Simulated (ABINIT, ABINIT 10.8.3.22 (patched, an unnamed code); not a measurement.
## NaF (Villiaumite): G0W0 with ABINIT, start to end

How does a plane-wave GW calculation on NaF (Villiaumite) run from the first input to the gap?

Method: PBEsol and many-body steps on it, plane waves, in ABINIT 10.8.3.22 (patched build).

Most raw output is cut from this account.

### Step 1. Set-up

The structure is cubic, space group Fm-3m (No. 225). Conventional cell: a = 4.640 Å, b = 4.640 Å, c = 4.640 Å, α = 90.00°, β = 90.00°, γ = 90.00°. Nearest to Na lie 6 F at 2.32 Å. Nearest to F lie 6 Na at 2.32 Å. Farther neighbours and most contacts between anions are not listed.

The cell and positions come from the Crystallography Open Database and are kept as given unless a step says otherwise.

### Step 2. Ground state

This step: ABINIT 10.8.3.22 (patched build); DFT, PBEsol, plane waves, norm-conserving pseudopotentials.

The ground-state density comes first.

File run.abi:

```
acell 3*1.0 Angstrom
rprim 
  -0.000000000000 2.320000000000 2.320000000000
  2.320000000000 -0.000000000000 2.320000000000
  2.320000000000 2.320000000000 -0.000000000000
ntypat 2
znucl 11 9
natom 2
typat 1 2
xred 
  0.000000000000 0.000000000000 0.000000000000
  0.500000000000 0.500000000000 0.500000000000
pp_dirpath "pseudos"
pseudos "Na.upf, F.upf"
ecut 38
ngkpt 8 8 8
nshiftk 1
shiftk 0 0 0
kptopt 1
chksymbreak 0
nband 13
occopt 1
tolvrs 1e-10
nstep 60
prtwf 0
optforces 0
optstress 0
indata_prefix "in"
outdata_prefix "out"
tmpdata_prefix "tmp"
```

Command:

```console
$ abinit run.abi > log
```

It took 34 s on 1 MPI rank of Arm Neoverse N1, shared host; peak memory 0.07 GiB.

Numbers from this step:

| Quantity | Value |
| --- | --- |
| total energy | -1913.0763 eV |
| gap | 6.181 eV |
| k of the valence top | 0, 0, 0 |
| k of the conduction bottom | 0, 0, 0 |
| least direct gap | 6.181 eV |

The gap is direct, at Γ.

### Step 3. Bands along the symmetry lines

Levels along a band path, at the cheap level, show where the edges lie and whether the meshes to come will hold them.

File run.abi:

```
acell 3*1.0 Angstrom
rprim 
  -0.000000000000 2.320000000000 2.320000000000
  2.320000000000 -0.000000000000 2.320000000000
  2.320000000000 2.320000000000 -0.000000000000
ntypat 2
znucl 11 9
natom 2
typat 1 2
xred 
  0.000000000000 0.000000000000 0.000000000000
  0.500000000000 0.500000000000 0.500000000000
pp_dirpath "pseudos"
pseudos "Na.upf, F.upf"
ecut 38
iscf -2
irdden 1
kptopt 0
nkpt 50
kpt 
  0.00000000 0.00000000 0.00000000
  0.06250000 0.00000000 0.06250000
  0.12500000 0.00000000 0.12500000
  0.18750000 0.00000000 0.18750000
  0.25000000 0.00000000 0.25000000
  0.31250000 0.00000000 0.31250000
  0.37500000 0.00000000 0.37500000
  0.43750000 0.00000000 0.43750000
  0.50000000 0.00000000 0.50000000
  0.51562500 0.03125000 0.51562500
  0.53125000 0.06250000 0.53125000
  0.54687500 0.09375000 0.54687500
  0.56250000 0.12500000 0.56250000
  0.57812500 0.15625000 0.57812500
  0.59375000 0.18750000 0.59375000
  0.60937500 0.21875000 0.60937500
  0.62500000 0.25000000 0.62500000
  0.37500000 0.37500000 0.75000000
  0.32812500 0.32812500 0.65625000
  0.28125000 0.28125000 0.56250000
  0.23437500 0.23437500 0.46875000
  0.18750000 0.18750000 0.37500000
  0.14062500 0.14062500 0.28125000
  0.09375000 0.09375000 0.18750000
  0.04687500 0.04687500 0.09375000
  0.00000000 0.00000000 0.00000000
  0.06250000 0.06250000 0.06250000
  0.12500000 0.12500000 0.12500000
  0.18750000 0.18750000 0.18750000
  0.25000000 0.25000000 0.25000000
  0.31250000 0.31250000 0.31250000
  0.37500000 0.37500000 0.37500000
  0.43750000 0.43750000 0.43750000
  0.50000000 0.50000000 0.50000000
  0.50000000 0.46875000 0.53125000
  0.50000000 0.43750000 0.56250000
  0.50000000 0.40625000 0.59375000
  0.50000000 0.37500000 0.62500000
  0.50000000 0.34375000 0.65625000
  0.50000000 0.31250000 0.68750000
  0.50000000 0.28125000 0.71875000
  0.50000000 0.25000000 0.75000000
  0.50000000 0.21875000 0.71875000
  0.50000000 0.18750000 0.68750000
  0.50000000 0.15625000 0.65625000
  0.50000000 0.12500000 0.62500000
  0.50000000 0.09375000 0.59375000
  0.50000000 0.06250000 0.56250000
  0.50000000 0.03125000 0.53125000
  0.50000000 0.00000000 0.50000000
istwfk *1
nband 15
nbdbuf 2
tolwfr 1e-08
nstep 40
prtwf 0
prtvol 0
indata_prefix "in"
outdata_prefix "out"
tmpdata_prefix "tmp"
```

Command:

```console
$ abinit run.abi > log
```

The job ended after 25 s (1 MPI rank; peak memory 0.08 GiB).

Numbers from this step:

| Quantity | Value |
| --- | --- |
| gap | 6.181 eV |
| k of the valence top | 0, 0, 0 |
| k of the conduction bottom | 0, 0, 0 |
| least direct gap | 6.181 eV |

The gap is 6.181 eV, as in the run before at this level.

The electronic bands at the labelled points (eV, zero at the top of the highest filled band; v1 is the highest filled band, c1 the lowest empty one):

```tsv
point	v4	v3	v2	v1	c1	c2	c3	c4
Γ	-18.83	0.00	0.00	0.00	6.18	18.90	18.90	18.90
halfway	-18.38	-0.91	-0.21	-0.21	8.61	14.86	19.00	19.28
X	-18.73	-1.29	-0.41	-0.41	12.96	13.15	13.54	19.61
halfway	-18.55	-1.23	-0.54	-0.40	12.98	13.10	13.84	19.30
U	-18.34	-1.07	-0.83	-0.37	12.67	13.05	14.64	19.28
jump to K	-18.34	-1.07	-0.83	-0.37	12.67	13.05	14.64	19.28
halfway	-18.24	-1.02	-0.32	-0.16	8.81	14.56	18.13	20.85
Γ	-18.83	0.00	0.00	0.00	6.18	18.90	18.90	18.90
halfway	-18.29	-0.90	-0.13	-0.13	8.04	15.00	19.64	19.64
L	-18.02	-1.59	-0.25	-0.25	10.62	12.33	19.98	19.98
halfway	-18.16	-1.31	-0.58	-0.34	11.62	12.57	17.02	18.85
W	-18.32	-0.88	-0.88	-0.57	13.04	13.04	15.13	16.77
halfway	-18.46	-1.17	-0.55	-0.49	12.98	13.11	14.12	18.27
X	-18.73	-1.29	-0.41	-0.41	12.96	13.15	13.54	19.61
```

### Step 4. Empty states on the mesh, 4×4×4 mesh, 34 bands

The sums over transitions need many empty states on a uniform mesh; this step solves for them.

File run.abi:

```
acell 3*1.0 Angstrom
rprim 
  -0.000000000000 2.320000000000 2.320000000000
  2.320000000000 -0.000000000000 2.320000000000
  2.320000000000 2.320000000000 -0.000000000000
ntypat 2
znucl 11 9
natom 2
typat 1 2
xred 
  0.000000000000 0.000000000000 0.000000000000
  0.500000000000 0.500000000000 0.500000000000
pp_dirpath "pseudos"
pseudos "Na.upf, F.upf"
ecut 38
ngkpt 4 4 4
nshiftk 1
shiftk 0 0 0
kptopt 1
chksymbreak 0
iscf -2
irdden 1
istwfk *1
nband 34
nbdbuf 4
tolwfr 1e-09
nstep 60
prtvol 0
indata_prefix "in"
outdata_prefix "out"
tmpdata_prefix "tmp"
```

Command:

```console
$ abinit run.abi > log
```

Wall time 13 s (1 MPI rank); peak memory 0.06 GiB.

Numbers from this step:

```yaml
gap: 6.181 eV
k_of_the_valence_top: 0, 0, 0
k_of_the_conduction_bottom: 0, 0, 0
least_direct_gap: 6.181 eV
k_points_computed: 8
lowest_point_of_the_top_converged_band_above_the_valence_top: 50.4213 eV
```

On this mesh the gap is 6.181 eV.

### Step 5. Screening, 4×4×4 mesh, 30 bands, screening to 119.7 eV

The RPA dielectric matrix is built and inverted for each q.

This step: RPA screening on PBEsol, plane waves, norm-conserving pseudopotentials.

run.abi: that of step 4 with these lines changed.

```diff
@@ -20,10 +20,11 @@
 chksymbreak 0
-iscf -2
-irdden 1
 istwfk *1
-nband 34
-nbdbuf 4
-tolwfr 1e-09
-nstep 60
-prtvol 0
+occopt 1
+irdwfk 1
+optdriver 3
+nband 30
+ecuteps 4.4
+inclvkb 2
+awtr 1
+symchi 1
 indata_prefix "in"
```

Command:

```console
$ abinit run.abi > log
```

Run time: 14 s. Hardware: 1 MPI rank; peak memory 0.12 GiB.

This step gave:

```
ε∞ with local fields, on this mesh, along the program's q direction : 1.811
the same without local fields                                       : 1.886
plasma frequency                                                    : 29.72 eV
plane waves in the screening matrix                                 : 65
```

Local fields lower ε∞ by 4 %. On a Γ-centred mesh this coarse the value itself is usually too large, while a short band sum pulls it down.

### Step 6. Self-energy, 4×4×4 mesh, 30 bands, screening to 119.7 eV

The self-energy is evaluated for the states that the input lists, and the levels follow from it, in one-shot runs by the linearised quasiparticle equation.

This step: G0W0 on PBEsol, plane waves, norm-conserving pseudopotentials.

run.abi: that of step 5 with these lines changed.

```diff
@@ -23,8 +23,15 @@
 irdwfk 1
-optdriver 3
+optdriver 4
 nband 30
+gwcalctyp 0
+ecutsigx 38
+symsigma 1
+nkptgw 1
+kptgw 
+  0.0000000000 0.0000000000 0.0000000000
+bdgw 
+  6 12
 ecuteps 4.4
-inclvkb 2
-awtr 1
-symchi 1
+irdscr 1
+ppmodel 1
 indata_prefix "in"
```

Command:

```console
$ abinit run.abi > log
```

Elapsed: 4.3 s, on 1 MPI rank; peak memory 0.14 GiB.

Numbers from this step:

```
G0W0 gap on the points computed              : 10.49 eV
starting gap on the mesh                     : 6.181 eV
k of the valence top                         : 0, 0, 0
k of the conduction bottom                   : 0, 0, 0
Z at the valence top                         : 0.823
Z at the conduction bottom                   : 0.905
least direct G0W0 gap on the computed points : 10.49 eV
```

The gap on the mesh goes from 6.18 eV to 10.49 eV, a correction of +4.31 eV.

Limits: finite bands, cutoff and mesh; coarse k mesh. v1 is the top filled band, c1 the lowest empty one. Levels before and after the correction, in eV, zero at the valence-band top of each column:

```tsv
	conduction bottom	valence top
Kohn-Sham	6.18	0.00
G0W0	10.49	0.00
```

```tsv
	level	energy (eV)
Kohn-Sham	Γ v3-v1	0.000
Kohn-Sham	Γ c1	6.181
Kohn-Sham	Γ c2-c4	18.901
G0W0	Γ v3-v1	0.000
G0W0	Γ c1	10.486
G0W0	Γ c2-c4	23.635
```

### Step 7. Where the time went

Times are wall times on 1 MPI rank of Arm Neoverse N1, shared host, good to a factor of about two.

```tsv
step	time	share	memory (GiB)
ground state	34 s	38 %	0.07
bands along the symmetry lines	25 s	27 %	0.08
empty states on the mesh	13 s	14 %	0.06
screening	14 s	15 %	0.12
self-energy	4.3 s	5 %	0.14
```

### Step 8. Results

```
PBEsol gap           : 6.18 eV, direct
G0W0 gap on the mesh : 10.49 eV
GW settings          : 4×4×4 mesh, 30 bands, screening to 119.7 eV, Godby-Needs plasmon pole
known limits         : not at the basis limit; coarse k mesh
```

**Reading.** G0W0 moves the gap on the mesh from 6.18 eV to 10.49 eV (+4.31 eV), with Z of 0.82 and 0.91 at the edges. Local fields lower the RPA ε∞ on this mesh from 1.89 to 1.81; a Γ-centred mesh this coarse tends to raise both, most where the direct gap is narrow, while a short band sum lowers them. Only 1 of the mesh's irreducible points was corrected, so a valley elsewhere could overtake. Bands and cutoff are finite, so the gap is not at the basis limit. The miss can reach some tenths of an eV and take either sign; the mesh is an error of its own. In the G0W0 run levels were corrected at 1 k point alone, so a gap called «on the mesh» is the least over those, and an edge elsewhere would be missed. The 4×4×4 mesh is coarse for this cell, which bears on the long-range parts of exchange and screening.

[Paths, hosts, dates, memory and timing lines, banners, echoed tables and standing remarks are left out of the program output.]

[Logs are printed without paths, hosts, clocks, repeated set-up lines and the standing remarks that a program may print on its own settings, such as how far it seeks lower states.]

[Runs of the session that timed out or met a known fault of the program may be left out.]

[Hosts, paths, dates, database ids (printed as entryN), source tags and the programs' standing remarks are cut or masked in the printed files.]

[G0W0 gaps are taken among the corrected bands and points alone; a level outside them can change the order at an edge.]

[Where the unnamed code stands beside ABINIT at settings called matched, ABINIT's density can come from a denser mesh and the files from another edition; pairs whose starting gaps differed by over 0.03 eV were left out, so agreement reads better than it is.]
